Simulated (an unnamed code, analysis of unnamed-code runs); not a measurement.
## V_F (F centre) in LiF (Fm-3m), charge 0

One charge state (0) of a vacancy in LiF (Fm-3m), run in a cell of 216 host atoms with 1 F taken out.

Main program and level: unnamed code; plane-wave PAW DFT, PBE; relaxation and single points of a defect supercell.

## 1. The starting structure

The cell holds 215 atoms: 108 Li and 107 F. Its edges and angles: a = 12.202 Å, b = 12.202 Å, c = 12.202 Å, α = 90.0°, β = 90.0°, γ = 90.0°. It derives from LiF (space group Fm-3m). Nearest the centre at fractional (0.500, 0.500, 0.500): Li107 at 2.03 Å, Li108 at 2.03 Å, Li106 at 2.03 Å, Li115 at 2.03 Å, Li177 at 2.03 Å, Li130 at 2.03 Å, F110 at 2.88 Å, F111 at 2.88 Å.

Known beforehand: the electronic dielectric constant, 2.05, and the static one, 11.08, from a response run on this crystal (DFPT, PBE) at that run's own cell.

The cell's shortest repeat is 12.2 Å.

Spin is on, and the cell's moment is fixed at 1 μB.

## 2. Geometry, PBE

Each atom starts 0.05 Å or so off its site in a random direction: a symmetric start keeps its symmetry, and would miss off-centre moves and Jahn–Teller distortions. Forces are taken at the zone centre alone. The electron count is odd, so at least one spin is unpaired; this run locks the moment at 1 μB.

The input, q0_M1.relax_smeared/input.yaml:

```yaml
crystal:
  lattice:
    - [4.06748282, 0.0, 0.0]
    - [0.0, 4.06748282, 0.0]
    - [0.0, 0.0, 4.06748282]
  atoms:
    - { symbol: Li, position: [0.0, 0.0, 0.0] }
    - { symbol: Li, position: [0.0, 0.5, 0.5] }
    - { symbol: Li, position: [0.5, 0.0, 0.5] }
    - { symbol: Li, position: [0.5, 0.5, 0.0] }
    - { symbol: F, position: [0.0, 0.0, 0.5] }
    - { symbol: F, position: [0.0, 0.5, 0.0] }
    - { symbol: F, position: [0.5, 0.0, 0.0] }
    - { symbol: F, position: [0.5, 0.5, 0.5] }
  supercell: [3, 3, 3]
  defects: [{ vacancy: 111 }]
basis:
  ecutwfc: 420
  xc_grid: 2
hamiltonian:
  xc: pbe
kpoints:
  mp_grid: { grid: [1, 1, 1] }
magnetization:
  spin_polarized: true
  initial_magnetization: 1
  spin_locking: { lock_magnetization: hard }
scf:
  occupations: { method: fermi_dirac, width: 0.01 }
  max_iter: 80
output:
  forces: true
  charged_corrections: { epsilon: 2.05, static_epsilon: 11.08 }
relax:
  f_tol: 0.01
  max_steps: 80
  random_displacement: { amplitude: 0.05, seed: 7 }
checkpoint:
  write: "../q0_M1.relax_smeared.run"
  compress: false
  write_wavefunctions: true
  write_every: 100000
```

Launch:

```sh
$ dft run input.yaml --threads 4 --pin off --max-ram 18841MiB --backend cpu --events-out ev --progress --plain --runs-dir out
```

Numbers of over 12 decimals in the logs are rounded to 6 here.

Log:

```text
[... repeated set-up lines and file paths are left out, and long positions are rounded to six places ...]
Engine: dft, aarch64-unknown-linux-gnu
Pseudopotentials: kind: paw
Pseudopotential: Li, paw, valence charge 3, recommended cutoff 420 eV (normal), Li.paw
Pseudopotential: F, paw, valence charge 7, recommended cutoff 420 eV (normal), F.paw
Functional definition: PBE
  parameter kappa = 0.804
  parameter beta = 0.066725
  exchange = pbe_x(kappa = kappa, mu = beta*pi^2/3)
  correlation = pbe_c(beta = beta)
Crystal: 215 atoms, lattice volume = 1816.942 Å³
Basis set: ecut = 420 eV, 35513 PW (Γ), exchange–correlation on 180×180×180 points (8 copies of the dense FFT grid, shifted against one another)
Bands: 752, of which v1, the nominal top of the filled ones, is band 537 counted from 1 (536 counted from 0)
Symmetry: 1 space group operations
k-points: 1
Non-local potential: Li, projectors of the file, l = 0: 3, l = 1: 2, l = 2: 1
Non-local potential: F, projectors of the file, l = 0: 2, l = 1: 2, l = 2: 1
PAW form: soft (Blöchl's): semilocal exchange-correlation on the pseudo side does not see the compensation charge
PAW one-centre angular grid: Li, 110 points (default); XC on 64 Gauss nodes
PAW one-centre angular grid: F, 110 points (default); XC on 64 Gauss nodes
Initial density: superposition of atomic densities (chi_scale 0.1, normalization cell, long waves kept (reshape's long-wave potential 0.32 eV rms))
Starting moments: Σ|m| = 1 μB on 215 of 215 sites
Initial wavefunctions: pseudopotential atomic-orbital guess
Functional: x = pbe(κ = 0.804, μ = 0.219515), c = pbe(β = 0.066725)
SCF iter   1: F=—  HF=-108931.979603 eV  |F-HF|=—  |Δ(HF+E_count)|=         —  Δρ=2.91e-2 (↑2.85e-2 ↓2.91e-2)  dr2=3.43e1  dr2_m=8.60e-2  M=1.000 μB ∫|m|=1.044 μB  β_m=0.30  ethr=3.10e-3  ⟨swp⟩=6.0  Hψ=6492  notcnv=0  defer=166
preconditioner: auto → Resta (q_TF=auto, 2.499 Å⁻¹)  ε∞=2.8  [insulator: Δε(μ)=3.855 eV  Ē_g=19.118 eV  σ=0.010 eV  W_gap=1.00  n_scr=460 (ndim 8)  ℏωp=25.5 eV  f_vac=0.000  D(μ)=0.00/eV (n_scr^D=0)  ε∞_Penn≈2.8]
spin=Collinear: Resta preconditioning applied to the charge; magnetization (m = ρ↑ − ρ↓) channel mixes plain (no charge-response kernel on spin).
SCF iter   2: F=—  HF=-108931.602836 eV  |F-HF|=—  |Δ(HF+E_count)|=   3.77e-1  Δρ=2.06e-2 (↑2.00e-2 ↓2.06e-2)  dr2=1.71e1  dr2_m=4.67e-2  M=1.000 μB ∫|m|=1.036 μB  β_m=0.63  ethr=3.10e-3  ⟨swp⟩=2.0  Hψ=1740  notcnv=0  defer=422
SCF iter   3: F=—  HF=-108932.770253 eV  |F-HF|=—  |Δ(HF+E_count)|=    1.17e0  Δρ=6.18e-3 (↑6.18e-3 ↓6.13e-3)  dr2=1.61e0  dr2_m=5.40e-4  M=1.000 μB ∫|m|=1.021 μB  β_m=0.60  ethr=1.60e-3  ⟨swp⟩=4.0  Hψ=2826  notcnv=0  defer=419
SCF iter   4: F=—  HF=-108932.687144 eV  |F-HF|=—  |Δ(HF+E_count)|=   8.31e-2  Δρ=1.19e-3 (↑1.15e-3 ↓1.19e-3)  dr2=4.38e-2  dr2_m=2.46e-4  M=1.000 μB ∫|m|=1.018 μB  β_m=0.80  ethr=1.50e-4  ⟨swp⟩=3.5  Hψ=1930  notcnv=0  defer=416
SCF iter   5: F=—  HF=-108932.785406 eV  |F-HF|=—  |Δ(HF+E_count)|=   9.83e-2  Δρ=2.76e-4 (↑2.67e-4 ↓2.76e-4)  dr2=3.53e-3  dr2_m=3.60e-6  M=1.000 μB ∫|m|=1.015 μB  β_m=0.79  ethr=4.08e-6  ⟨swp⟩=3.5  Hψ=2084  notcnv=0  defer=416
SCF iter   6: F=—  HF=-108932.785300 eV  |F-HF|=—  |Δ(HF+E_count)|=   1.06e-4  Δρ=1.41e-4 (↑1.40e-4 ↓1.41e-4)  dr2=8.09e-4  dr2_m=5.88e-7  M=1.000 μB ∫|m|=1.014 μB  β_m=0.67  ethr=3.29e-7  ⟨swp⟩=2.5  Hψ=2282  notcnv=0  defer=416
SCF iter   7: F=—  HF=-108932.791059 eV  |F-HF|=—  |Δ(HF+E_count)|=   5.76e-3  Δρ=2.25e-5 (↑2.25e-5 ↓2.02e-5)  dr2=1.80e-5  dr2_m=3.26e-7  M=1.000 μB ∫|m|=1.014 μB  β_m=0.84  ethr=7.54e-8  ⟨swp⟩=2.0  Hψ=2073  notcnv=0  defer=416
SCF iter   8: F=-108932.791089 eV  HF=-108932.791089 eV  |F-HF|=1.01e-7  |Δ(HF+E_count)|=   2.98e-5  Δρ=4.93e-6 (↑4.85e-6 ↓4.93e-6)  dr2=1.04e-6  dr2_m=7.68e-9  M=1.000 μB ∫|m|=1.013 μB  ethr=2.33e-10  ⟨swp⟩=3.0  Hψ=3549  notcnv=0
SCF 1 converged in 8 iterations: F = -108932.791089 eV  dr2 = 1.04e-6
  greatest PAW one-centre occupation: 1.000 electrons in one spin orbital (limit 2), on the Li atom at site 83 (counted from 0), in its partial waves of l = 0
relax step   1: F+E_penalty+E_count = -108932.79108922 eV  Δ(F+E_penalty+E_count) = +0.000e0 eV  max|allowed force component| = 4.728e-1 eV/Å  Δτ_max = 0.0000 Å  (8 SCF iters, dr2 threshold 2.50e-6 eV, accepted)
[... the SCF cycles and remarks between the steps are left out from here to the last step ...]
relax step   2: F+E_penalty+E_count = -108933.45645999 eV  Δ(F+E_penalty+E_count) = -6.654e-1 eV  max|allowed force component| = 2.148e-1 eV/Å  Δτ_max = 0.0624 Å  (6 SCF iters, dr2 threshold 1.40e-5 eV, accepted)
relax step   3: F+E_penalty+E_count = -108933.92562073 eV  Δ(F+E_penalty+E_count) = -4.692e-1 eV  max|allowed force component| = 3.732e-2 eV/Å  Δτ_max = 0.0610 Å  (7 SCF iters, dr2 threshold 2.88e-6 eV, accepted)
SCF iter   1: F=—  HF=-108933.922291 eV  |F-HF|=—  |Δ(HF+E_count)|=         —  Δρ=2.57e-4 (↑2.48e-4 ↓2.57e-4)  dr2=1.46e-3  dr2_m=4.57e-6  M=1.000 μB ∫|m|=1.013 μB  β_m=0.30  ethr=2.28e-6  ⟨swp⟩=5.0  Hψ=3428  notcnv=0  defer=416
SCF iter   2: F=—  HF=-108933.922430 eV  |F-HF|=—  |Δ(HF+E_count)|=   1.38e-4  Δρ=1.83e-4 (↑1.76e-4 ↓1.83e-4)  dr2=8.23e-4  dr2_m=2.33e-6  M=1.000 μB ∫|m|=1.013 μB  β_m=0.65  ethr=1.36e-7  ⟨swp⟩=1.5  Hψ=1731  notcnv=0  defer=416
SCF iter   3: F=—  HF=-108933.922674 eV  |F-HF|=—  |Δ(HF+E_count)|=   2.44e-4  Δρ=1.63e-5 (↑1.57e-5 ↓1.63e-5)  dr2=1.40e-5  dr2_m=1.57e-8  M=1.000 μB ∫|m|=1.013 μB  β_m=0.72  ethr=7.67e-8  ⟨swp⟩=2.0  Hψ=1958  notcnv=0  defer=416
SCF iter   4: F=—  HF=-108933.928377 eV  |F-HF|=—  |Δ(HF+E_count)|=   5.70e-3  Δρ=8.91e-6 (↑8.82e-6 ↓8.91e-6)  dr2=3.45e-6  dr2_m=6.43e-9  M=1.000 μB ∫|m|=1.013 μB  β_m=0.69  ethr=1.30e-9  ⟨swp⟩=2.0  Hψ=1931  notcnv=0  defer=416
SCF iter   5: F=—  HF=-108933.928376 eV  |F-HF|=—  |Δ(HF+E_count)|=   3.94e-7  Δρ=2.12e-6 (↑2.09e-6 ↓2.12e-6)  dr2=2.17e-7  dr2_m=1.54e-9  M=1.000 μB ∫|m|=1.013 μB  β_m=0.84  ethr=3.21e-10  ⟨swp⟩=2.0  Hψ=1939  notcnv=0  defer=416
SCF iter   6: F=-108933.928376 eV  HF=-108933.928376 eV  |F-HF|=2.34e-9  |Δ(HF+E_count)|=   1.06e-7  Δρ=5.81e-7 (↑5.81e-7 ↓5.74e-7)  dr2=1.68e-8  dr2_m=9.34e-11  M=1.000 μB ∫|m|=1.013 μB  ethr=9.32e-12  ⟨swp⟩=3.0  Hψ=3032  notcnv=0
SCF 4 converged in 6 iterations: F = -108933.928376 eV  dr2 = 1.68e-8
relax step   4: F+E_penalty+E_count = -108933.92837634 eV  Δ(F+E_penalty+E_count) = -2.756e-3 eV  max|allowed force component| = 4.508e-3 eV/Å  Δτ_max = 0.0089 Å  (6 SCF iters, accepted)
NSCF: frozen V_eff on 1 k-points
the band table was solved once a step of the walk had ended and its energy, with any forces and stress, was formed, with the checks that follow a solve (5598 applications of the Hamiltonian). They found nothing against the state; [...]
SCF converged after 6 iterations
Stability checked in part: among states of this total moment the steps that led to this state did not find it unstable. No probe was made; neither looks for a lower state of another moment (fixed_total_moment; see scf.lower_state_search)
Magnetization: 1.0000 μB (537.0000 up, 536.0000 down)
Absolute magnetization: 1.0133 μB (∫|ρ↑−ρ↓|, with the PAW one-centre terms)
Spin contamination: 0.0006 ħ² per cell (⟨S²⟩ above its minimum at these occupations)
Per-site moments (μB) at R_I (Å): [(2.184097908707323e-7, 0.838616), (9.617301383275232e-7, 0.838569), (9.602284310062554e-7, 0.838662), [... 212 left out ...]
Free energy (F): -108933.928376 eV
Harris-Foulkes:  -108933.928376 eV  (|F-HF|=2.34e-9)
Internal energy: -108933.928376 eV  (E = F + TS)
E sigma→0 (E₀):  -108933.928376 eV
Fermi energy:    7.420474 (↑ 8.112532, ↓ 4.483949) eV
--- Per-component energies (eV) ---
  E_band       = -12940.757914
  E_kinetic    = 24658.187301
  E_local      = -70289.225975  (includes V_loc(G=0)·N_el)
  E_nonlocal   = 4281.093149
  E_hartree    = 24740.139680
  E_xc         = -9826.832471
  E_vxc        = -12604.277445  (∫ρ·V_xc dr)
  E_paw        = -23748.514156  (= ΣΔE_a)
  E_vpaw       = -8467.057106  (= ΣTr[D̂ρ^β])
  E_aug_tail   = 0.239531  (compensation charges beyond the density's cutoff)
  E_ewald      = -58749.015436
  E_smearing   = -0.000000  (= −TS)
  E_closure    = 0.000000  (closes the sum)
  Σ components = -108933.928376   (vs F -108933.928376, Δ=0.00e0)
--- Forces (eV/Å), atoms counted from 1 ---
  atom   1  Li     0.00004410    -0.00005459     0.00015959
  atom   2  Li    -0.00018664     0.00079320     0.00060758
  [... 103 atoms left out ...]
  atom 106  Li     0.00402036     0.00026652    -0.00033071
  atom 107  Li    -0.00047241     0.00449915    -0.00004481
  atom 108  Li     0.00030715    -0.00028885     0.00415010
  [... 6 atoms left out ...]
  atom 115  Li    -0.00029299     0.00013096    -0.00427792
  [... 14 atoms left out ...]
  atom 130  Li     0.00001919    -0.00388029    -0.00011668
  [... 11 atoms left out ...]
  atom 142  F      0.00043811     0.00133840     0.00144956
  [... 34 atoms left out ...]
  atom 177  Li    -0.00399080    -0.00015575    -0.00007835
  [... 2 atoms left out ...]
  atom 180  F      0.00217420    -0.00157222     0.00045764
  [... 8 atoms left out ...]
  atom 189  F      0.00161400     0.00030806     0.00149283
  [... 14 atoms left out ...]
  atom 204  F      0.00166747     0.00145137     0.00021431
  [... 11 atoms left out ...]
  max |Σ_I F_I| component: 1.91e-3 eV/Å
--- Band table (eV) ---
  k-point 0 ↑: bands = ["-40.2358", "-40.2210", "-40.2209", "-40.2188", [... 744 left out ...] "18.0195", "18.0243", "18.0244", "18.0326"]
  k-point 0 ↓: bands = ["-40.2356", "-40.2208", "-40.2208", "-40.2186", [... 744 left out ...] "18.0239", "18.0240", "18.0295", "18.0362"]
--- Relaxed structure (4 steps of the walk, 4 accepted, 0 SCFs on fresh bases) ---
  F+E_penalty+E_count = -108933.92837634 eV   max|allowed force component| = 4.508e-3 eV/Å
  atoms:
    - { symbol: Li, position: [0.000161, 0.000159, 4.19592301437645e-5] }
    - { symbol: Li, position: [0.000170, 0.166760, 0.166661] }
    [... 103 atoms left out ...]
    - { symbol: Li, position: [0.329243, 0.500138, 0.500062] }
    - { symbol: Li, position: [0.500172, 0.329224, 0.500045] }
    - { symbol: Li, position: [0.500141, 0.500163, 0.329130] }
    [... 6 atoms left out ...]
    - { symbol: Li, position: [0.500157, 0.500148, 0.670972] }
    [... 14 atoms left out ...]
    - { symbol: Li, position: [0.500147, 0.671072, 0.500053] }
    [... 11 atoms left out ...]
    - { symbol: F, position: [0.500152, 0.667615, 0.667509] }
    [... 34 atoms left out ...]
    - { symbol: Li, position: [0.671073, 0.500154, 0.500040] }
    [... 2 atoms left out ...]
    - { symbol: F, position: [0.667599, 0.332704, 0.500047] }
    [... 8 atoms left out ...]
    - { symbol: F, position: [0.667607, 0.500151, 0.667508] }
    [... 14 atoms left out ...]
    - { symbol: F, position: [0.667611, 0.667607, 0.500051] }
    [... 11 atoms left out ...]
```

Elapsed: 6.4 min, on 4 threads of Arm Neoverse V1, shared host; peak memory 7.4 GiB; 25 min of CPU time.

Step by step:

```tsv
step	energy less that of the first step (eV)	largest force component (eV/Å)
1	0.0000	0.4728
2	-0.6654	0.2148
3	-1.1345	0.0373
4	-1.1373	0.0045
```

The atoms that moved most (Å, from the sites as typed, ahead of the random displacement, the mean shift of all atoms taken out):

```tsv
atom	dx	dy	dz	length
Li107	0.000	-0.052	0.000	0.052
Li108	0.000	0.000	-0.052	0.052
Li106	-0.052	0.000	0.000	0.052
Li115	0.000	0.000	0.052	0.052
Li130	0.000	0.052	0.000	0.052
Li177	0.052	0.000	0.000	0.052
F134	0.000	0.010	-0.010	0.014
F142	0.000	0.010	0.010	0.014
```

The largest force component ends at 0.0045 eV/Å, within the tolerance of 0.01 eV/Å. The energy fell by 1.14 eV, counted from the randomly displaced start.

Neighbours of the ideal centre at the end:

```tsv
atom	distance (Å)
Li106	2.084
Li107	2.084
Li108	2.085
Li115	2.086
Li130	2.087
Li177	2.088
F109	2.887
F110	2.888
F111	2.888
F118	2.889
F117	2.889
F180	2.890
F132	2.890
F181	2.891
F134	2.891
F189	2.892
```

[end of part 1 of 2]

[Logs are printed without paths, hosts, clocks, repeated set-up lines and the standing remarks that a program may print on its own settings, such as how far it seeks lower states.]

[Hosts, paths, dates, database ids (printed as entryN), source tags and the programs' standing remarks are cut or masked in the printed files.]

[A defect's name tells the site on which it was built; relaxed atoms can leave that site.]

[For some hosts the program warned that the k-mesh of the response run may be too coarse for force constants and the static dielectric constant; such warnings are not shown here.]
